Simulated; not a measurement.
# The substitutional impurity I_F in LiF (Fm-3m) at charge +1, part 2 of 3

One charge state (+1) of a substitutional impurity in LiF (Fm-3m), run in a cell of 54 host atoms with 1 F taken out and 1 I put in.

Plane-wave PAW DFT, PBEsol and HSE06; relaxation and single points of a defect supercell at fixed charge in a uniform background.

So far. Step 2 (Geometry, PBEsol): After 60 cycles the residual stands at 0.15, against 0.39 at cycle 31 and a least value of 0.0014. The cap of 60 cycles in the input ended the loop.

## 4. Relaxing the atoms, HSE06

Level of this step: plane-wave PAW DFT, HSE06; relaxation of all atoms of a supercell at fixed charge in a uniform background; PAW set soft_1.

A change of functional changes the forces, most of all where a carrier localises, so the structure is relaxed again under HSE06.

The sampling is now the zone centre alone.

File qp1_M1.hrelax/input.yaml:

```yaml
crystal:
  checkpoint: "../qp1_M1.relax_smeared.run"
  host: checkpoint
total_charge: 1
basis:
  ecutwfc: 420
  xc_grid: 2
hamiltonian:
  xc: hse06
  pseudopotentials: { kind: paw, paw: { folder: soft_1 } }
kpoints:
  mp_grid: { grid: [1, 1, 1] }
magnetization:
  spin_polarized: true
  initial_magnetization: 1
  spin_locking: { lock_magnetization: hard }
scf:
  occupations: { method: fermi_dirac, width: 0.01 }
  max_iter: 60
output:
  forces: true
  charged_corrections:
    epsilon: 2.09
    static_epsilon: 9.46
    defect_position: [0.5, 0.5, 0.5]
relax:
  f_tol: 0.03
  max_steps: 40
  escape_saddle: false
checkpoint:
  read: "../qp1_M1.relax_smeared.run"
  write: "../qp1_M1.hrelax.run"
  compress: false
  write_wavefunctions: true
  write_every: 100000
```

Launch:

```sh
$ dft run input.yaml --threads 4 --pin off --max-ram 14131MiB --backend cpu --events-out ev --progress --plain --runs-dir out
```

Numbers of over 12 decimals in the logs are rounded to 6 here.

The program printed:

```text
[...]
Warning: checkpoint.read: hamiltonian.xc differs: saved pbesol, current hse06; the SCF iterates under this deck's functional from the saved state
crystal.checkpoint: the structure is that of <dir>, a `relax` run, at its step 8: its result, under pbesol at a charge of 1 e; 54 atoms read, 0 with a starting moment; this deck's functional is hse06; crystal.structure_sha256 for this input is
exact exchange: scf.exx.singularity resolves to wigner_seitz, which cuts the screened interaction at the faces of the exchange supercell's Wigner-Seitz cell, so that each pair interacts once, at the shortest of its separations (the periodic images that this [...]
[...]
Crystal: 54 atoms, lattice volume = 434.138 Å³
Basis set: ecut = 420 eV, 8441 PW (Γ), exchange–correlation on 120×120×120 points (8 copies of the dense FFT grid, shifted against one another)
Bands: 194, of which v1, the nominal top of the filled ones, is band 140 counted from 1 (139 counted from 0)
Symmetry: 1 space group operations
[...]
k-points: 1
[...]
Starting moments: Σ|m| = 1 μB on 54 of 54 sites; this step starts from the density that it was given
[...]
iter 1 solved again at ethr=2.27e-4 eV; its pass at ethr=1.00e-1 eV (dr2=6.34e-1 eV) is discarded
[...]
SCF iter  11: F=-34138.347482 eV  HF=-34138.347482 eV  |F-HF|=2.81e-8  |Δ(HF+E_count)|=   1.17e-8  Δρ=2.20e-6 (↑1.93e-6 ↓2.20e-6)  dr2=3.79e-8  dr2_m=2.60e-9  M=1.000 μB ∫|m|=1.115 μB  ethr=6.73e-11  ⟨swp⟩=3.5  Hψ=812  notcnv=0
SCF 1 converged in 11 iterations: F = -34138.347482 eV  dr2 = 3.79e-8
[...]
Exchange kernel: α = 0.2500, screened, ω = 0.2079 Å⁻¹, Wigner–Seitz truncation, v(0) = 756.1773 eV·Å³, q-mesh 1×1×1, nearest image of the exchange supercell L = 8.50 Å, pair-density grid 36×36×36, without the augmentation charges, whose exchange is taken in [...]
Frozen-core exchange: fock
[...]
SCF iter   7: F=-34141.868043 eV  HF=-34141.868043 eV  |F-HF|=3.73e-7  |Δ(HF+E_count)|=   1.25e-5  Δρ=1.29e-5 (↑1.25e-5 ↓1.29e-5)  dr2=5.94e-7  dr2_m=4.63e-7  M=1.000 μB ∫|m|=1.161 μB  ethr=2.46e-8  ⟨swp⟩=4.5  Hψ=859  notcnv=0  defer=1
SCF 2 stopped early in 7 iterations: F = -34141.868043 eV  dr2 = 5.94e-7
  Residual-converged pass: ⟨swp⟩=3.0  Hψ=935  notcnv=0  max |occ|·‖R‖ = 6.6e-6 eV (tolerance 6.7e-6 eV)  dr2=5.96e-7  dr2_m=4.68e-7  dr2_onsite=1.65e-7  max |Δocc| = 0.0e0
hybrid outer 1: dexx = +7.688e-2 eV, tail = 2.53e-4 eV
SCF iter   1: F=—  HF=-34141.869687 eV  |F-HF|=—  |Δ(HF+E_count)|=         —  Δρ=2.29e-5 (↑2.14e-5 ↓2.29e-5)  dr2=2.61e-6  dr2_m=8.08e-8  M=1.000 μB ∫|m|=1.161 μB  β_m=0.30  ethr=4.53e-7  ⟨swp⟩=8.0  Hψ=927  notcnv=0
[...]
SCF iter   5: F=-34141.869690 eV  HF=-34141.869690 eV  |F-HF|=1.80e-8  |Δ(HF+E_count)|=   3.19e-8  Δρ=1.79e-6 (↑1.77e-6 ↓1.79e-6)  dr2=2.09e-8  dr2_m=1.20e-9  M=1.000 μB ∫|m|=1.161 μB  ethr=5.34e-11  ⟨swp⟩=4.0  Hψ=741  notcnv=0  defer=3
SCF 3 converged in 5 iterations: F = -34141.869690 eV  dr2 = 2.09e-8
[...]
hybrid outer 2: dexx = +1.632e-6 eV, tail = 9.07e-8 eV, Δε = 4.45e-3 eV (about 1.22e-4 eV left of the loop's levels), ΔF = 3.20e-3 eV/Å (tail 4.83e-4)
this state was not tested for a lower state beside it, because the functional holds exact exchange (a hybrid, or Hartree-Fock), whose exchange loop this test does not read (fock_operator); [...]
relax step   1: F+E_penalty+E_count = -34141.86969028 eV  Δ(F+E_penalty+E_count) = +0.000e0 eV  max|allowed force component| = 1.082e-1 eV/Å  Δτ_max = 0.0000 Å  (23 SCF iters, accepted)
[...]
relax step   2: F+E_penalty+E_count = -34141.87259261 eV  Δ(F+E_penalty+E_count) = -2.902e-3 eV  max|allowed force component| = 5.679e-2 eV/Å  Δτ_max = 0.0047 Å  (12 SCF iters, accepted)
[...]
relax step   3: F+E_penalty+E_count = -34141.87548613 eV  Δ(F+E_penalty+E_count) = -2.894e-3 eV  max|allowed force component| = 2.554e-2 eV/Å  Δτ_max = 0.0088 Å  (13 SCF iters, accepted)
hybrid SCF converged: 4 outer / 13 inner (+0 warm-up), last move |dexx| = 8.78e-10 eV, tail = 7.90e-9 eV
Magnetization: 1.0000 μB (140.0000 up, 139.0000 down)
Absolute magnetization: 1.1306 μB (∫|ρ↑−ρ↓|, with the PAW one-centre terms)
[...]
Per-site moments (μB) at R_I (Å): [(7.2491637897973915e-6, 0.789702), (-0.000144539, 0.818558), (-4.842162337319688e-6, 0.793254), [... 51 left out ...]
Free energy (F): -34141.875486 eV
[...]
Internal energy: -34141.875486 eV  (E = F + TS)
E sigma→0 (E₀):  -34141.875486 eV
Fermi energy:    3.779387 (↑ 7.390118, ↓ 3.779387) eV
[...]
--- Forces (eV/Å), atoms counted from 1 ---
  atom   1  Li     0.00063845     0.00020855     0.00075334
  atom   2  F      0.00395106     0.00525014     0.00421378
  [... 9 atoms left out ...]
  atom  12  F      0.01843626     0.00092758    -0.01484111
  [... 11 atoms left out ...]
  atom  24  F      0.00071670     0.01384319    -0.01198182
  [... 3 atoms left out ...]
  atom  28  I     -0.00083092     0.00004898    -0.00196946
  atom  29  Li    -0.00187922    -0.00117521     0.01877208
  [... 3 atoms left out ...]
  atom  33  Li     0.02193696     0.01090830    -0.00137008
  [... 1 atom left out ...]
  atom  35  Li    -0.01284322    -0.02553960     0.00307967
  [... 8 atoms left out ...]
  atom  44  F     -0.02043423     0.00026559     0.01286897
  atom  45  Li     0.01268430     0.02041815    -0.00178603
  [... 1 atom left out ...]
  atom  47  Li    -0.02491744    -0.01126486     0.00684332
  [... 3 atoms left out ...]
  atom  51  Li     0.00725562     0.00983323    -0.01779379
  [... 3 atoms left out ...]
  max |Σ_I F_I| component: 1.29e-5 eV/Å
--- Charged-cell corrections in eV (Makov–Payne, q = +1.000 e, ε = 9.460) ---
[...]
E_corr1          = +0.290309  (monopole, q²α_M/2εL)
[...]
--- Band table (eV) ---
[...]
guard bands above this table: 18 of the run's 194 bands. The solve was not asked for them (output.publish_guard_bands: true or output.eigenvalues: true publishes all)
--- Relaxed structure (3 steps of the walk, 3 accepted, 0 SCFs on fresh bases) ---
  F+E_penalty+E_count = -34141.87548613 eV   max|allowed force component| = 2.554e-2 eV/Å
  atoms:
    - { symbol: Li, position: [-1.2943210920351146e-5, 9.810763277429503e-5, -0.000618] }
    - { symbol: F, position: [0.167051, 0.167654, 0.162637] }
    [... 9 atoms left out ...]
    - { symbol: F, position: [0.165042, 0.500307, 0.832774] }
    [... 11 atoms left out ...]
    - { symbol: F, position: [0.500911, 0.163620, 0.833969] }
    [... 3 atoms left out ...]
    - { symbol: I, position: [0.499420, 0.499671, 0.500365] }
    - { symbol: Li, position: [0.300394, 0.300745, 0.678732] }
    [... 3 atoms left out ...]
    - { symbol: Li, position: [0.285760, 0.696162, 0.316495] }
    [... 1 atom left out ...]
    - { symbol: Li, position: [0.305558, 0.713861, 0.683374] }
    [... 8 atoms left out ...]
    - { symbol: F, position: [0.834272, 0.500209, 0.166091] }
    - { symbol: Li, position: [0.694676, 0.286522, 0.315449] }
    [... 1 atom left out ...]
    - { symbol: Li, position: [0.714168, 0.302004, 0.682414] }
    [... 3 atoms left out ...]
    - { symbol: Li, position: [0.698019, 0.700175, 0.315132] }
    [... 3 atoms left out ...]
```

Elapsed: 3.3 min, on 4 threads of Arm Neoverse V1, shared host; peak memory 1.3 GiB.

The steps of the relaxation:

| step | energy less that of the first step (eV) | largest force component (eV/Å) |
| --- | --- | --- |
| 1 | 0.0000 | 0.1082 |
| 2 | -0.0029 | 0.0568 |
| 3 | -0.0058 | 0.0255 |

The atoms that moved most (Å):

| atom | dx | dy | dz | length |
| --- | --- | --- | --- | --- |
| Li35 | 0.008 | -0.011 | 0.001 | 0.013 |
| Li47 | -0.010 | 0.008 | 0.002 | 0.013 |
| Li45 | -0.009 | 0.009 | 0.000 | 0.013 |
| Li33 | 0.009 | -0.008 | 0.000 | 0.012 |
| Li7 | 0.005 | -0.001 | 0.006 | 0.008 |
| Li37 | 0.001 | -0.004 | -0.007 | 0.008 |
| Li21 | -0.003 | -0.006 | 0.005 | 0.008 |
| Li41 | 0.003 | 0.006 | -0.005 | 0.008 |

The largest force component ends at 0.0255 eV/Å, within the tolerance of 0.03 eV/Å. The energy fell by 0.01 eV.

Neighbours of I28 at the end:

| atom | distance (Å) |
| --- | --- |
| Li47 | 2.389 |
| Li35 | 2.391 |
| Li33 | 2.393 |
| Li45 | 2.396 |
| Li29 | 2.398 |
| Li51 | 2.402 |
| F12 | 2.834 |
| F44 | 2.844 |
| F24 | 2.846 |
| F32 | 2.854 |
| F30 | 2.866 |
| F26 | 2.872 |

## 5. Levels and charges at this geometry

This run also reports how far each state near the gap is spread, and the spin density at the nuclei.

File qp1_M1.hyb/input.yaml:

```yaml
crystal:
  checkpoint: "../qp1_M1.hrelax.run"
  host: checkpoint
total_charge: 1
basis:
  ecutwfc: 420
  xc_grid: 2
hamiltonian:
  xc: hse06
  pseudopotentials: { kind: paw, paw: { folder: soft_1 } }
kpoints:
  mp_grid: { grid: [1, 1, 1] }
magnetization:
  spin_polarized: true
  initial_magnetization: 1
  spin_locking: { lock_magnetization: hard }
scf:
  occupations: { method: fermi_dirac, width: 0.01 }
  max_iter: 60
output:
  forces: true
  charged_corrections:
    epsilon: 2.09
    static_epsilon: 9.46
    defect_position: [0.5, 0.5, 0.5]
  eigenvalues: true
  eigenstates: { localisation: true }
  populations: true
  efg: {}
  write_density: true
  write_potential: true
  volumetric_format: npy
checkpoint:
  read: "../qp1_M1.hrelax.run"
  write: "../qp1_M1.hyb.run"
  compress: false
  write_wavefunctions: false
  write_every: 100000
```

The program printed:

```text
[...]
I: output.efg is read without spin–orbit coupling, which moves field gradients at and beside such atoms by some per cent and up to a factor of two; PAW files take it under magnetization.noncollinear and magnetization.spin_orbit
[...]
Crystal: 54 atoms, lattice volume = 434.138 Å³
Basis set: ecut = 420 eV, 8441 PW (Γ), exchange–correlation on 120×120×120 points (8 copies of the dense FFT grid, shifted against one another)
Bands: 194, of which v1, the nominal top of the filled ones, is band 140 counted from 1 (139 counted from 0)
Symmetry: 1 space group operations
[...]
k-points: 1
[...]
Stability of the state it starts from, as read at its close in the collinear treatment: not read, because the functional holds exact exchange (a hybrid, or Hartree-Fock), whose exchange loop this test does not read (fock_operator); its run was given moments
[...]
E_corr1          = +1.314032  (monopole, q²α_M/2εL)
  F Makov-Payne    = n/a  (the rows are of the electrons' constant alone; dft place-levels tells what screens the charge)
[...]
--- Band table (eV) ---
[...]
--- Löwdin populations: 54 sites ---
  site symbol       q [e]    m [muB]
     0     Li      2.2074    -0.0001
     1      F      7.7397    -0.0000
  [... 9 atoms left out ...]
    11      F      7.7147     0.0459
  [... 11 atoms left out ...]
    23      F      7.7180     0.0408
  [... 3 atoms left out ...]
    27      I     16.8136     0.7618
    28     Li      2.2278     0.0023
  [... 3 atoms left out ...]
    32     Li      2.2294     0.0008
  [... 1 atom left out ...]
    34     Li      2.2290     0.0013
  [... 8 atoms left out ...]
    43      F      7.7153     0.0447
    44     Li      2.2289     0.0014
  [... 1 atom left out ...]
    46     Li      2.2296     0.0008
  [... 3 atoms left out ...]
    50     Li      2.2279     0.0025
  [... 3 atoms left out ...]
  spilling = 0.004778 (of n_electrons = 279.000000)
[key lines of the parts left out:]
Magnetization: 1.0000 μB (140.0000 up, 139.0000 down)
Free energy (F): -34141.875486 eV
Fermi energy:    3.779387 (↑ 7.390120, ↓ 3.779387) eV
```

Elapsed: 58 s, on 4 threads; peak memory 1.2 GiB.

From eigenstates.tsv, first k-point; energies on the run's zero. The participation number counts the atoms that a state is spread over, of 54; bands count from 0.

| spin | band | energy (eV) | occupation | participation | largest share on | share |
| --- | --- | --- | --- | --- | --- | --- |
| down | 133 | 0.125 | 1.00 | 15.5 | F4 | 0.10 |
| down | 134 | 0.135 | 1.00 | 24.8 | F4 | 0.07 |
| down | 135 | 0.168 | 1.00 | 24.0 | F36 | 0.07 |
| down | 136 | 0.176 | 1.00 | 24.1 | F2 | 0.07 |
| down | 137 | 2.915 | 1.00 | 3.7 | I28 | 0.50 |
| down | 138 | 2.960 | 1.00 | 3.7 | I28 | 0.50 |
| down | 139 | 4.599 | 0.00 | 3.2 | I28 | 0.54 |
| down | 140 | 12.091 | 0.00 | 52.6 | Li7 | 0.02 |
| down | 141 | 12.861 | 0.00 | 31.5 | I28 | 0.08 |
| down | 142 | 12.870 | 0.00 | 33.9 | I28 | 0.08 |
| down | 143 | 12.917 | 0.00 | 38.9 | I28 | 0.06 |
| up | 134 | 0.108 | 1.00 | 23.1 | F52 | 0.07 |
| up | 135 | 0.153 | 1.00 | 20.7 | F4 | 0.09 |
| up | 136 | 0.162 | 1.00 | 19.5 | F4 | 0.10 |
| up | 137 | 2.332 | 1.00 | 3.9 | I28 | 0.48 |
| up | 138 | 2.646 | 1.00 | 3.8 | I28 | 0.49 |
| up | 139 | 2.697 | 1.00 | 3.8 | I28 | 0.49 |
| up | 140 | 12.083 | 0.00 | 52.5 | Li7 | 0.02 |
| up | 141 | 12.740 | 0.00 | 33.2 | I28 | 0.09 |
| up | 142 | 12.802 | 0.00 | 31.6 | I28 | 0.09 |
| up | 143 | 12.817 | 0.00 | 31.7 | I28 | 0.09 |
| up | 144 | 13.496 | 0.00 | 43.2 | Li43 | 0.04 |

Under HSE06 at the zone centre alone, the highest filled state is spin down, spread over 4 of 54 atoms, and the lowest empty one, 1.64 eV above it, is spin down, spread over 3 of 54 atoms.

Löwdin populations of the atoms near the centre, and their excess over far atoms of the same element, which can also hold differences between inequivalent host sites (the log counts sites from 0):

| atom | distance from the centre (Å) | electrons | excess |
| --- | --- | --- | --- |
| I28 | 0.01 | 16.814 | - |
| Li47 | 2.39 | 2.230 | 0.024 |
| Li35 | 2.39 | 2.229 | 0.023 |
| Li33 | 2.39 | 2.229 | 0.024 |
| Li45 | 2.40 | 2.229 | 0.023 |
| Li51 | 2.40 | 2.228 | 0.022 |
| Li29 | 2.40 | 2.228 | 0.022 |
| F12 | 2.84 | 7.715 | -0.026 |

The largest moments in the atoms' spheres: I28 0.35, F12 0.05, F44 0.05, F24 0.05, F32 0.04, F30 0.04 μB.

Isotropic hyperfine couplings from the contact spin densities (Fermi contact term with core polarisation, no dipolar part), the largest:

| atom | isotope | distance from the centre (Å) | contact spin density (e/Å³) | A (MHz) |
| --- | --- | --- | --- | --- |
| F12 | 19F | 2.84 | 0.252 | 157.3 |
| F44 | 19F | 2.84 | 0.243 | 151.7 |
| F24 | 19F | 2.85 | 0.221 | 137.8 |
| F32 | 19F | 2.85 | 0.215 | 133.9 |
| F30 | 19F | 2.86 | 0.172 | 107.2 |
| F26 | 19F | 2.87 | 0.169 | 105.7 |
| I28 | 127I | 0.01 | -0.666 | -88.8 |
| F16 | 19F | 2.93 | -0.0176 | -11.0 |
| F40 | 19F | 2.93 | -0.0174 | -10.9 |
| F22 | 19F | 2.94 | -0.0173 | -10.8 |

Spin density in the ac plane at fractional y = 0.500, through the centre, with atoms of F and I within 0.45 Å of it.

Ten even steps from '0' (-0.02 e/Å³) to '9' (0.21 e/Å³), each cell a mean:
```
011100000011000000000000
011110000011110000000000
013410000012311000000000
012442100013511000000000
000177100013620000000000
000123101111211000000000
000001011221100000000000
000000113453210000000000
000000124787421000000000
000000113688531000000000
000000011259510000000000
000000000003400000000000
000100000002751110000000
000000000113795311000000
000000000113688621100000
000000000012366521000000
000000000001123211000000
000000000011111110111000
000000000013310100272000
000000000013620000274110
000000000013411000114511
000000000011210000001211
000000000001111000001111
000000000000000000000000
```
Columns run along a (8.5 Å), rows up along c (8.5 Å). Atoms in or near the plane, at fractional coordinates: F at (0.17, 0.16), F at (0.15, 0.50), F at (0.17, 0.83), F at (0.50, 0.16), I at (0.50, 0.50), F at (0.50, 0.84), F at (0.83, 0.17), F at (0.84, 0.50), F at (0.83, 0.84).

Electrostatic potential energy in the ac plane at fractional y = 0.500, through the centre, with atoms of F and I within 0.45 Å of it. With pseudopotentials it is smooth inside the atoms' cores, unlike the true potential.

Ten even steps from '0' (-38 eV) to '9' (9 eV), each cell a mean:
```
999999999999999999999999
997789999976899999768999
994138999941279999412799
994003999950028999500389
998201799983016999820179
999854899998648999985489
999999999999999999999999
999999999888999999999999
999999998645799999999999
997799997300269999878999
983149997225316999612699
993005998427842799710179
996102899724751699940059
999744999962110589995369
999999999997423689999999
999999999999877899999999
999999999999999999999999
998799999987999999878999
994138999941389999413799
995003899940039999500289
998201799982017999830169
999844799997438999985479
999999999999999999999999
999999999999999999999999
```
Columns run along a (8.5 Å; values clipped at the 3rd and 97th percentile), rows up along c (8.5 Å). Atoms in or near the plane, at fractional coordinates: F at (0.17, 0.16), F at (0.15, 0.50), F at (0.17, 0.83), F at (0.50, 0.16), I at (0.50, 0.50), F at (0.50, 0.84), F at (0.83, 0.17), F at (0.84, 0.50), F at (0.83, 0.84).

(Continued in part 3 of 3.)

[Logs are printed without paths, hosts, clocks, repeated set-up lines and the standing remarks that a program may print on its own settings, such as how far it seeks lower states.]

[Hosts, paths, dates, database ids (printed as entryN), source tags and the programs' standing remarks are cut or masked in the printed files.]

[A defect's name tells the site on which it was built; relaxed atoms can leave that site.]

[For some hosts the program warned that the k-mesh of the response run may be too coarse for force constants and the static dielectric constant; such warnings are not shown here.]
